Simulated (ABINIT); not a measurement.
# KBr (Pm-3m): G0W0 in ABINIT against the bands in the screening, part 2 of 2

Wanted: the cheapest bands in the screening that holds the gap of KBr (Pm-3m).

ABINIT 10.8.3; LDA and many-body steps on it, plane waves. Known limits of the many-body steps: not at the basis limit; no spin-orbit coupling; coarse k mesh.

So far. Step 2 (Screening, 2×2×2 mesh, 16 bands, screening to 106.1 eV): Local fields lower ε∞ by 11 %. On a Γ-centred mesh this coarse the value itself is usually too large, while a short band sum pulls it down. Step 3 (16 bands): The gap on the mesh goes from 3.47 eV to 6.09 eV, a correction of +2.62 eV.

## Step 5: 35 bands

This step: G0W0 on LDA, plane waves, norm-conserving pseudopotentials.

run.abi

```
acell 3*1.0 Angstrom
rprim 
  4.043499000000 0.000000000000 0.000000000000
  0.000000000000 4.043499000000 0.000000000000
  0.000000000000 0.000000000000 4.043499000000
ntypat 2
znucl 19 35
natom 2
typat 1 2
xred 
  0.000000000000 0.000000000000 0.000000000000
  0.500000000000 0.500000000000 0.500000000000
pp_dirpath "pseudos"
pseudos "K.upf, Br.upf"
ecut 32
ngkpt 2 2 2
nshiftk 1
shiftk 0 0 0
kptopt 1
chksymbreak 0
istwfk *1
occopt 1
irdwfk 1
optdriver 4
nband 35
gwcalctyp 0
ecutsigx 32
symsigma 1
nkptgw 2
kptgw 
  0.5000000000 0.5000000000 0.0000000000
  0.0000000000 0.0000000000 0.0000000000
bdgw 
  6 10
  6 11
ecuteps 3.9
irdscr 1
ppmodel 1
indata_prefix "in"
outdata_prefix "out"
tmpdata_prefix "tmp"
```

On the command line:

```
OMP_NUM_THREADS=1 mpirun -n 4 abinit run.abi > log
```

The program printed:

```text
.Version 10.8.3 of ABINIT. v10.8.2 released Aug 2026.

 Symmetries : space group Pm -3 m (#221); Bravais cP (primitive cubic)
[... echo of the input left out ...]
== DATASET  1 ==================================================================
-   mpi_nproc: 4, omp_nthreads: 1 (-1 if OMP is not activated)

--- !DatasetInfo
iteration_state: {dtset: 1, }
dimensions: {natom: 2, nkpt: 4, mband: 35, nsppol: 1, nspinor: 1, nspden: 1, mpw: 3900, }
cutoff_energies: {ecut:  32.0, pawecutdg:  -1.0, }
electrons: {nelect:   1.60000000E+01, charge:   0.00000000E+00, occopt:   1.00000000E+00, tsmear:   1.00000000E-02, }

 SIGMA: Calculation of the GW corrections

 Based on a program developped by R.W. Godby, V. Olevano, G. Onida, and L. Reining.
 Incorporated in ABINIT by V. Olevano, G.-M. Rignanese, and M. Torrent.
.Using double precision arithmetic ; gwpc =  8

[... cell and pseudopotentials left out ...]
--------------------------------------------------------------------------------

 ==== K-mesh for the wavefunctions ====
 Number of points in the irreducible wedge :     4
[... list of points left out ...]
 Together with 48 symmetry operations and time-reversal symmetry
 yields     8 points in the full Brillouin Zone.

 ==== Q-mesh for screening function ====
 Number of points in the irreducible wedge :     4
[... list of points left out ...]
 Together with 48 symmetry operations and time-reversal symmetry
 yields     8 points in the full Brillouin Zone.

 vcoul_init : cutoff-mode = AUXILIARY_FUNCTION
 q-points for optical limit:   1
     1)      0.000010    0.000020    0.000030
 setmesh: FFT mesh size selected  =    40x   40x   40
          total number of points  =        64000

 Number of electrons calculated from density =   16.0000; Expected =   16.0000
[...]
number of omega for Sigma on real axis              0
 max omega for Sigma on real axis  [eV]           0.00
 zcut for avoiding poles [eV]                     0.10

 EPSILON^-1 parameters (SCR file):
 dimension of the eps^-1 matrix on file            171
 dimension of the eps^-1 matrix used               171
 number of plane-waves for wavefunctions          3887
 number of bands                                    35
 number of q-points in IBZ                           4
 number of frequencies                               2
 number of real frequencies                          1
 number of imag frequencies                          1

 matrix elements of self-energy operator (all in [eV])

 Perturbative Calculation

--- !SelfEnergy_ee
iteration_state: {dtset: 1, }
kpoint     : [   0.500,    0.500,    0.000, ]
spin       : 1
KS_gap     :    4.912
QP_gap     :    7.277
Delta_QP_KS:    2.365
data: !SigmaeeData |
     Band     E0 <VxcDFT>   SigX SigC(E0)      Z dSigC/dE  Sig(E)    E-E0       E
        6  -0.485 -11.786 -15.596   2.557   0.831  -0.204 -12.827  -1.041  -1.526
        7  -0.485 -11.786 -15.596   2.557   0.831  -0.204 -12.827  -1.041  -1.526
        8   0.934 -12.877 -16.623   2.715   0.811  -0.233 -13.713  -0.836   0.098
[...]
--- !SelfEnergy_ee
iteration_state: {dtset: 1, }
kpoint     : [   0.000,    0.000,    0.000, ]
spin       : 1
KS_gap     :    3.741
QP_gap     :    6.003
Delta_QP_KS:    2.262
data: !SigmaeeData |
     Band     E0 <VxcDFT>   SigX SigC(E0)      Z dSigC/dE  Sig(E)    E-E0       E
[...]
10   6.528  -8.328  -3.363  -2.842   0.848  -0.179  -6.527   1.802   8.329
       11   6.528  -8.328  -3.363  -2.842   0.848  -0.179  -6.527   1.802   8.329

== END DATASET(S) ==============================================================
================================================================================

 -outvars: echo values of variables after computation  --------
           etotal      0.0000000000E+00
            nband          35
             nkpt           4
          spgroup         221
 [... the other variables as echoed above ...]

 Calculation completed.
```

It took 2.7 s on 4 MPI ranks of Arm Neoverse V2, shared host; peak memory 0.13 GiB; 11 s of CPU time.

Numbers from this step:

```yaml
g0w0_gap_on_the_points_computed: 5.699 eV
starting_gap_on_the_mesh: 3.473 eV
k_of_the_valence_top: 0.5, 0.5, 0
k_of_the_conduction_bottom: 0, 0, 0
z_at_the_valence_top: 0.811
z_at_the_conduction_bottom: 0.848
least_direct_g0w0_gap_on_the_computed_points: 6.003 eV
```

Against the run before, the gap moves by −0.396 eV.

## Step 6: Screening, 2×2×2 mesh, 70 bands, screening to 106.1 eV

This step: RPA screening on LDA, plane waves, norm-conserving pseudopotentials.

Edit run.abi of step 5 so:

```diff
@@ -23,17 +23,8 @@
 irdwfk 1
-optdriver 4
-nband 35
-gwcalctyp 0
-ecutsigx 32
-symsigma 1
-nkptgw 2
-kptgw 
-  0.5000000000 0.5000000000 0.0000000000
-  0.0000000000 0.0000000000 0.0000000000
-bdgw 
-  6 10
-  6 11
+optdriver 3
+nband 70
 ecuteps 3.9
-irdscr 1
-ppmodel 1
+inclvkb 2
+awtr 1
+symchi 1
 indata_prefix "in"
```

The program printed:

```text
.Version 10.8.3 of ABINIT. v10.8.2 released Aug 2026.

 Symmetries : space group Pm -3 m (#221); Bravais cP (primitive cubic)
[... echo of the input left out ...]
== DATASET  1 ==================================================================
-   mpi_nproc: 4, omp_nthreads: 1 (-1 if OMP is not activated)

--- !DatasetInfo
iteration_state: {dtset: 1, }
dimensions: {natom: 2, nkpt: 4, mband: 70, nsppol: 1, nspinor: 1, nspden: 1, mpw: 3900, }
cutoff_energies: {ecut:  32.0, pawecutdg:  -1.0, }
[...]
--------------------------------------------------------------------------------
[... chi0 elements left out ...]
 For q-point:  0.000010 0.000020 0.000030
  dielectric constant =   3.7667
  dielectric constant without local fields =   4.4205

  Average fulfillment of the sum rule on Im[epsilon] for q-point    1 :     68.10  [%]
[... wings left out ...]
  q-point number  2        q = ( 0.500000, 0.000000, 0.000000) [r.l.u.]
--------------------------------------------------------------------------------
[... chi0 elements left out ...]
  Average fulfillment of the sum rule on Im[epsilon] for q-point    2 :     75.83  [%]

 [... 2 further q-points ...]
```

Wall time 3.1 s (4 MPI ranks); peak memory 0.38 GiB; 12 s of CPU time.

Numbers from this step:

- ε∞ with local fields, on this mesh, along the program's q direction: 3.767
- the same without local fields: 4.420
- plasma frequency: 18.27 eV
- plane waves in the screening matrix: 171

## Step 7: 70 bands

This step: G0W0 on LDA, plane waves, norm-conserving pseudopotentials.

Edit run.abi of step 6 so:

```diff
@@ -23,8 +23,17 @@
 irdwfk 1
-optdriver 3
-nband 70
+optdriver 4
+nband 35
+gwcalctyp 0
+ecutsigx 32
+symsigma 1
+nkptgw 2
+kptgw 
+  0.5000000000 0.5000000000 0.0000000000
+  0.0000000000 0.0000000000 0.0000000000
+bdgw 
+  6 10
+  6 11
 ecuteps 3.9
-inclvkb 2
-awtr 1
-symchi 1
+irdscr 1
+ppmodel 1
 indata_prefix "in"
```

The program printed:

```text
.Version 10.8.3 of ABINIT. v10.8.2 released Aug 2026.

 Symmetries : space group Pm -3 m (#221); Bravais cP (primitive cubic)
[... echo of the input left out ...]
== DATASET  1 ==================================================================
-   mpi_nproc: 4, omp_nthreads: 1 (-1 if OMP is not activated)

--- !DatasetInfo
iteration_state: {dtset: 1, }
dimensions: {natom: 2, nkpt: 4, mband: 35, nsppol: 1, nspinor: 1, nspden: 1, mpw: 3900, }
cutoff_energies: {ecut:  32.0, pawecutdg:  -1.0, }
[...]
Band     E0 <VxcDFT>   SigX SigC(E0)      Z dSigC/dE  Sig(E)    E-E0       E
[...]
10   6.528  -8.328  -3.363  -2.925   0.847  -0.181  -6.600   1.728   8.255
       11   6.528  -8.328  -3.363  -2.925   0.847  -0.181  -6.600   1.728   8.255

== END DATASET(S) ==============================================================
================================================================================

 -outvars: echo values of variables after computation  --------
           etotal      0.0000000000E+00
            nband          35
             nkpt           4
          spgroup         221
 [... the other variables as echoed above ...]

 Calculation completed.
```

Elapsed: 2.7 s, on 4 MPI ranks; peak memory 0.13 GiB; 11 s of CPU time.

Numbers from this step:

```
G0W0 gap on the points computed              : 5.637 eV
starting gap on the mesh                     : 3.473 eV
k of the valence top                         : 0.5, 0.5, 0
k of the conduction bottom                   : 0, 0, 0
least direct G0W0 gap on the computed points : 5.942 eV
```

Against the run before, the gap moves by −0.062 eV.

## Step 8: The runs together

Times are wall times on 4 MPI ranks of Arm Neoverse V2, shared host, good to a factor of about two. A run's time includes the screening step that it read.

```
     run   mesh  bands  screening cutoff (eV)  DFT gap (eV)  gap on the mesh (eV)  direct (eV)  ε∞ used   time
16 bands  2×2×2     35                  106.1         3.473                 6.095        6.386     3.69  4.8 s
35 bands  2×2×2     35                  106.1         3.473                 5.699        6.003     3.76  5.2 s
70 bands  2×2×2     35                  106.1         3.473                 5.637        5.942     3.77  5.8 s
```

## Step 9: Summary of results

| Item | Value |
| --- | --- |
| 16 bands | 6.095 eV |
| 35 bands | 5.699 eV |
| 70 bands | 5.637 eV |
| known limits | not at the basis limit; no spin-orbit coupling; coarse k mesh |

The setting moved: bands in the screening. From 16 bands to 70 bands the gap moves by −0.46 eV. The last step still moves it by −0.062 eV. Bands and screening cutoff are coupled, so a series along one setting does not show full convergence. Bands and cutoff are finite, so the gap is not at the basis limit. The miss can reach some tenths of an eV and take either sign; the mesh is an error of its own. In the G0W0 runs levels were corrected at 2 k points alone, so a gap called «on the mesh» is the least over those, and an edge elsewhere would be missed. The 2×2×2 mesh is coarse for this cell, which bears on the long-range parts of exchange and screening. The many-body steps are scalar-relativistic: spin-orbit coupling is not in them.

[Paths, hosts, dates, memory and timing lines, banners, echoed tables and standing remarks are left out of the program output.]

[Logs are printed without paths, hosts, clocks, repeated set-up lines and the standing remarks that a program may print on its own settings, such as how far it seeks lower states.]

[Runs of the session that timed out or met a known fault of the program may be left out.]

[Hosts, paths, dates, database ids (printed as entryN), source tags and the programs' standing remarks are cut or masked in the printed files.]

[G0W0 gaps are taken among the corrected bands and points alone; a level outside them can change the order at an edge.]

[Where the unnamed code stands beside ABINIT at settings called matched, ABINIT's density can come from a denser mesh and the files from another edition; pairs whose starting gaps differed by over 0.03 eV were left out, so agreement reads better than it is.]
